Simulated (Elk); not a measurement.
# RbBr (Fm-3m): optical spectra by all-electron TDDFT kernels and BSE, part 2 of 2

Wanted: ε₂ and ε(0) of RbBr (Fm-3m) at five levels, with cost.

Elk 11.2.3 (patched build); PBE with a scissors shift, linear response and BSE, all-electron APW+lo. Known limits of the many-body steps: not at the basis limit; bindings not settled in the k mesh.

So far. Step 8 (Adiabatic LDA kernel): ε(0) = 2.18, tallest peak 3.09 at 12.39 eV. Step 10 (BSE): ε(0) = 1.85, tallest peak 4.1 at 7.07 eV; lowest state 5.743 eV.

The database entry behind the starting cell differs from later determinations by our own check (about 0.5 % short), so it need not match the best structure at ambient conditions.

## 11. BSE, triplet (no exchange term)

Level of this step: Bethe-Salpeter equation on PBE with a scissors shift, all-electron APW+lo (Elk).

The input, elk.in:

```
tasks
  185
  186
  187

xctype
  20

rgkmax
  7.0

gmaxvr
  14.0

lmaxo
  7

lorbcnd
  .true.

tshift
  .false.

ngridk
  4 4 4

vkloff
  0.05 0.15 0.25

nempty
  10

swidth
  0.00551

scissor
  0.09055

gmaxrf
  2.5

wplot
  316 100 0
  0.0 0.5823

optcomp
  1 1
  2 2
  3 3

nvbse
  3

ncbse
  3

hxbse
  .false.

sppath
  './'

avec
  -0.0000000000 6.4760914291 6.4760914291
  6.4760914291 -0.0000000000 6.4760914291
  6.4760914291 6.4760914291 -0.0000000000

atoms
  2
  'Rb.in'
  1
  0.0000000000 0.0000000000 0.0000000000
  'Br.in'
  1
  0.5000000000 0.5000000000 0.5000000000
```

Launch:

```console
OMP_NUM_THREADS=8 elk > log
```

Numbers of over 12 decimals in the logs are rounded to 6 here.

Log:

```text
┌─────────────────────────────────┐
│ Elk code version 11.2.3 started │
└─────────────────────────────────┘

Info(readinput): the functional depends on the density's gradient
 muffin-tin radial points multiplied by    2.00000
 (not where nrmtscf is given)

┌────────────────────┐
│ Current task : 185 │
└────────────────────┘

Info(writehmlbse): setting up BSE Hamiltonian matrix
Info(hmldbse): 1 of 64 k-points
Info(hmldbse): 3 of 64 k-points
[... further progress lines ...]

Info(writehmlbse): BSE Hamiltonian matrix written to HMLBSE.OUT

┌────────────────────┐
│ Current task : 186 │
└────────────────────┘
Info(writeevbse): diagonalising the BSE Hamiltonian matrix

Info(writeevbse):
 BSE eigenvectors and eigenvalues written to EVBSE.OUT
 BSE eigenvalues written to EIGVAL_BSE.OUT

┌────────────────────┐
│ Current task : 187 │
└────────────────────┘

Info(dielectric_bse):
 dielectric tensor written to EPSILON_BSE_ij.OUT
 for components
  i = 1, j = 1
  i = 2, j = 2
  i = 3, j = 3

┌──────────────────┐
│ Elk code stopped │
└──────────────────┘
```

Elapsed: 30 s, on 8 threads of Intel Xeon Platinum 8488C (Sapphire Rapids), shared host; peak memory 0.16 GiB.

The lowest triplet lies at 5.670 eV; without spin-orbit coupling triplets are dark, so no spectrum is read.

## 12. BSE, no direct term

Changes to elk.in since step 11:

```diff
@@ -56,3 +56,3 @@
 
-hxbse
+hdbse
   .false.
```

Launch:

```console
OMP_NUM_THREADS=8 elk > log
```

Log:

```text
┌─────────────────────────────────┐
│ Elk code version 11.2.3 started │
└─────────────────────────────────┘

Info(readinput): the functional depends on the density's gradient
 muffin-tin radial points multiplied by    2.00000
 (not where nrmtscf is given)

┌────────────────────┐
│ Current task : 185 │
└────────────────────┘

Info(writehmlbse): setting up BSE Hamiltonian matrix
Info(hmlxbse): 1 of 64 k-points
Info(hmlxbse): 8 of 64 k-points
[... further progress lines ...]

Info(writehmlbse): BSE Hamiltonian matrix written to HMLBSE.OUT

┌────────────────────┐
│ Current task : 186 │
└────────────────────┘
Info(writeevbse): diagonalising the BSE Hamiltonian matrix

Info(writeevbse):
 BSE eigenvectors and eigenvalues written to EVBSE.OUT
 BSE eigenvalues written to EIGVAL_BSE.OUT

┌────────────────────┐
│ Current task : 187 │
└────────────────────┘

Info(dielectric_bse):
 dielectric tensor written to EPSILON_BSE_ij.OUT
 for components
  i = 1, j = 1
  i = 2, j = 2
  i = 3, j = 3

┌──────────────────┐
│ Elk code stopped │
└──────────────────┘
```

Elapsed: 19 s, on 8 threads; peak memory 0.18 GiB.

ε(0) = 1.62, tallest peak 3.15 at 9.88 eV; lowest state 6.934 eV.

## 13. BSE, fewer transitions

Changes to elk.in since step 12:

```diff
@@ -51,9 +51,6 @@
 nvbse
-  3
+  2
 
 ncbse
-  3
-
-hdbse
-  .false.
+  2
```

Launch:

```console
OMP_NUM_THREADS=8 elk > log
```

Log:

```text
┌─────────────────────────────────┐
│ Elk code version 11.2.3 started │
└─────────────────────────────────┘

Info(readinput): the functional depends on the density's gradient
 muffin-tin radial points multiplied by    2.00000
 (not where nrmtscf is given)

┌────────────────────┐
│ Current task : 185 │
└────────────────────┘

Info(writehmlbse): setting up BSE Hamiltonian matrix
Info(hmlxbse): 1 of 64 k-points
Info(hmlxbse): 2 of 64 k-points
[... further progress lines ...]

Info(writehmlbse): BSE Hamiltonian matrix written to HMLBSE.OUT

┌────────────────────┐
│ Current task : 186 │
└────────────────────┘
Info(writeevbse): diagonalising the BSE Hamiltonian matrix

Info(writeevbse):
 BSE eigenvectors and eigenvalues written to EVBSE.OUT
 BSE eigenvalues written to EIGVAL_BSE.OUT

┌────────────────────┐
│ Current task : 187 │
└────────────────────┘

Info(dielectric_bse):
 dielectric tensor written to EPSILON_BSE_ij.OUT
 for components
  i = 1, j = 1
  i = 2, j = 2
  i = 3, j = 3

┌──────────────────┐
│ Elk code stopped │
└──────────────────┘
```

Wall time 39 s (8 threads); peak memory 0.17 GiB; 2.7 min of CPU time.

ε(0) = 1.57, tallest peak 4.67 at 6.62 eV; lowest state 5.829 eV.

## 14. BSE, beyond Tamm-Dancoff

Changes to elk.in since step 13:

```diff
@@ -51,6 +51,9 @@
 nvbse
-  2
+  3
 
 ncbse
-  2
+  3
+
+bsefull
+  .true.
```

Launch:

```console
OMP_NUM_THREADS=8 elk > log
```

Log:

```text
┌─────────────────────────────────┐
│ Elk code version 11.2.3 started │
└─────────────────────────────────┘

Info(readinput): the functional depends on the density's gradient
 muffin-tin radial points multiplied by    2.00000
 (not where nrmtscf is given)

┌────────────────────┐
│ Current task : 185 │
└────────────────────┘

Info(writehmlbse): setting up BSE Hamiltonian matrix
Info(hmlxbse): 1 of 64 k-points
Info(hmlxbse): 2 of 64 k-points
[... further progress lines ...]

Info(writehmlbse): BSE Hamiltonian matrix written to HMLBSE.OUT

┌────────────────────┐
│ Current task : 186 │
└────────────────────┘
Info(writeevbse): diagonalising the BSE Hamiltonian matrix

Info(writeevbse):
 BSE eigenvectors and eigenvalues written to EVBSE.OUT
 BSE eigenvalues written to EIGVAL_BSE.OUT

┌────────────────────┐
│ Current task : 187 │
└────────────────────┘

Info(dielectric_bse):
 dielectric tensor written to EPSILON_BSE_ij.OUT
 for components
  i = 1, j = 1
  i = 2, j = 2
  i = 3, j = 3

┌──────────────────┐
│ Elk code stopped │
└──────────────────┘
```

It took 68 s on 8 threads; peak memory 0.21 GiB; 6.4 min of CPU time.

ε(0) = 1.85, tallest peak 4.12 at 7.07 eV; lowest state 5.743 eV.

## 15. BSE, another G cutoff than the screening file's

Changes to elk.in since step 14:

```diff
@@ -39,3 +39,3 @@
 gmaxrf
-  2.5
+  3.5
 
@@ -55,5 +55,2 @@
   3
-
-bsefull
-  .true.
```

Launch:

```console
OMP_NUM_THREADS=8 elk > log
```

Log:

```text
┌─────────────────────────────────┐
│ Elk code version 11.2.3 started │
└─────────────────────────────────┘

Info(readinput): the functional depends on the density's gradient
 muffin-tin radial points multiplied by    2.00000
 (not where nrmtscf is given)

┌────────────────────┐
│ Current task : 185 │
└────────────────────┘

Info(writehmlbse): setting up BSE Hamiltonian matrix
Info(hmlxbse): 1 of 64 k-points
Info(hmlxbse): 2 of 64 k-points
[... further progress lines ...]

Error(getcfgq): the file is not of this copy's label : EPSINV.OUT
 make it anew with this program

Program received signal SIGSEGV: Segmentation fault - invalid memory reference.

Backtrace for this error:
```

The job ended after 19 s (8 threads; peak memory 0.18 GiB).

The run stopped with an error after 19 s.

The program's words: Error(getcfgq): the file is not of this copy's label : EPSINV.OUT make it anew with this program Program received signal SIGSEGV: Segmentation fault - invalid memory reference.

The fault put into this input: another G cutoff than the screening file's.

## 16. The spectra together

All on the shifted 4×4×4 mesh, broadened by 0.15 eV. Times are wall times on 8 threads of Intel Xeon Platinum 8488C (Sapphire Rapids), shared host, good to a factor of about two. BSE times leave out the screening step.

| level | ε(0) | tallest peak (eV) | height | lowest state (eV) | binding (eV) | time |
| --- | --- | --- | --- | --- | --- | --- |
| independent particles | 2.39 | 11.63 | 4.05 | - | - | 2.3 s |
| RPA with local fields | 2.09 | 9.78 | 2.69 | - | - | 5.3 s |
| bootstrap kernel | 2.47 | 7.92 | 4.65 | - | - | 6.8 s |
| adiabatic LDA kernel | 2.18 | 12.39 | 3.09 | - | - | 6.4 s |
| BSE | 1.85 | 7.07 | 4.1 | 5.743 | 1.185 | 44 s |
| BSE, triplet (no exchange term) | - | - | - | 5.670 | 1.259 | 30 s |
| BSE, no direct term | 1.62 | 9.88 | 3.15 | 6.934 | -0.005 | 19 s |
| BSE, fewer transitions | 1.57 | 6.62 | 4.67 | 5.829 | 1.099 | 39 s |
| BSE, beyond Tamm-Dancoff | 1.85 | 7.07 | 4.12 | 5.743 | 1.185 | 68 s |

## 17. Results

| Property | Result |
| --- | --- |
| PBE gap | 4.38 eV |
| TB09 gap | 6.85 eV (loop not fully converged; the shift rests on it) |
| lowest exciton, BSE | 5.74 eV (not settled in the k mesh) |
| kernel nearest to BSE | bootstrap kernel |

In words: Judged by the weight under ε₂ up to 1 eV above the direct gap, bootstrap kernel comes nearest to BSE (39 % of it); the others hold 13 % (independent particles), 11 % (adiabatic LDA kernel) and 10 % (RPA with local fields). BSE puts the lowest exciton at 5.74 eV, 1.19 eV under the least direct gap on this mesh; one mesh cell's Coulomb term is 1.13 eV, so the binding is not shown settled. Local fields lower ε(0) from 2.39 to 2.09. BSE gives 1.85 from its narrow window of bands, against 1.62 without the direct term. No kernel puts its tallest peak under the direct gap; smaller peaks under it are not judged by this test. The variant «triplet (no exchange term)» moves the lowest state by −0.074 eV. The variant «no direct term» moves the lowest state by +1.191 eV. The variant «fewer transitions» moves the lowest state by +0.086 eV. The variant «beyond Tamm-Dancoff» moves the lowest state by under 1 meV. The mesh is coarse and the basis for empty states light, so peak shapes are jagged and only trends between levels carry over. The shifted mesh breaks the symmetry, so axes that should agree can differ.

[Paths, hosts, dates, memory and timing lines, banners, echoed tables and standing remarks are left out of the program output.]

[Logs are printed without paths, hosts, clocks, repeated set-up lines and the standing remarks that a program may print on its own settings, such as how far it seeks lower states.]

[Runs of the session that timed out or met a known fault of the program may be left out.]

[Hosts, paths, dates, database ids (printed as entryN), source tags and the programs' standing remarks are cut or masked in the printed files.]
